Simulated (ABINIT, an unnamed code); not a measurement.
GaS (P6_3/mmc), treated twice.

```xyz
8
Lattice="3.5850 0.0000 0.0000 -1.7925 3.1047 0.0000 0.0000 0.0000 15.5000" Properties=species:S:1:pos:R:3 pbc="T T T"
Ga    0.0000    2.0698    2.6350
Ga    1.7925    1.0349   10.3850
Ga    0.0000    2.0698    5.1150
Ga    1.7925    1.0349   12.8650
S     0.0000    2.0698    9.3000
S     1.7925    1.0349    1.5500
S     0.0000    2.0698   13.9500
S     1.7925    1.0349    6.2000
```

The cell and positions come from the Crystallography Open Database and are kept as given unless a step says otherwise.

The first (ABINIT, G0W0 on PBE, norm-conserving files, 3×3×1 mesh, 188 bands, screening to 141.5 eV, Godby-Needs plasmon pole) moved the gap on the mesh from 1.64 eV to 2.77 eV.

What gap does the second give (unnamed code, G0W0 on PBE, norm-conserving files, 3×3×1 mesh, 188 bands, screening to 141.5 eV, contour deformation)?

2.72 eV, that is −0.05 eV from the first. These two treatments agree here; that need not hold for other pole counts or grids.

In the G0W0 run levels were corrected at 1 k point alone, so a gap called «on the mesh» is the least over those, and an edge elsewhere would be missed.

The 3×3×1 mesh is coarse for this cell (its supercell is 11 Å along the shortest edge). The RPA ε∞ on it, from the PBE start, is 7.52 and 9.90; such meshes misread the long-range screening, most where the gap is narrow.

Wall times in the study that this comes from, which may hold more runs than are used here (PBE, GaS, 8 atoms), on shared hosts:

| program | run | k-mesh | cutoff | bands | empty bands | screening cutoff | frequencies | hardware | wall time |
| --- | --- | --- | --- | --- | --- | --- | --- | --- | --- |
| unnamed code | G0W0 | 3×3×1 | 1224.5 eV | – | 134 | 141.5 eV | contour deformation | 8 threads of Intel Xeon 6975P-C (Granite Rapids) | 7.5 s |

Each time is that of one step. Some steps read the files of earlier runs, which need not all be listed here.

[Paths, hosts, dates, memory and timing lines, banners, echoed tables and standing remarks are left out of the program output.]

[Logs are printed without paths, hosts, clocks, repeated set-up lines and the standing remarks that a program may print on its own settings, such as how far it seeks lower states.]

[Runs of the session that timed out or met a known fault of the program may be left out.]

[Hosts, paths, dates, database ids (printed as entryN), source tags and the programs' standing remarks are cut or masked in the printed files.]

[G0W0 gaps are taken among the corrected bands and points alone; a level outside them can change the order at an edge.]

[Where the unnamed code stands beside ABINIT at settings called matched, ABINIT's density can come from a denser mesh and the files from another edition; pairs whose starting gaps differed by over 0.03 eV were left out, so agreement reads better than it is.]
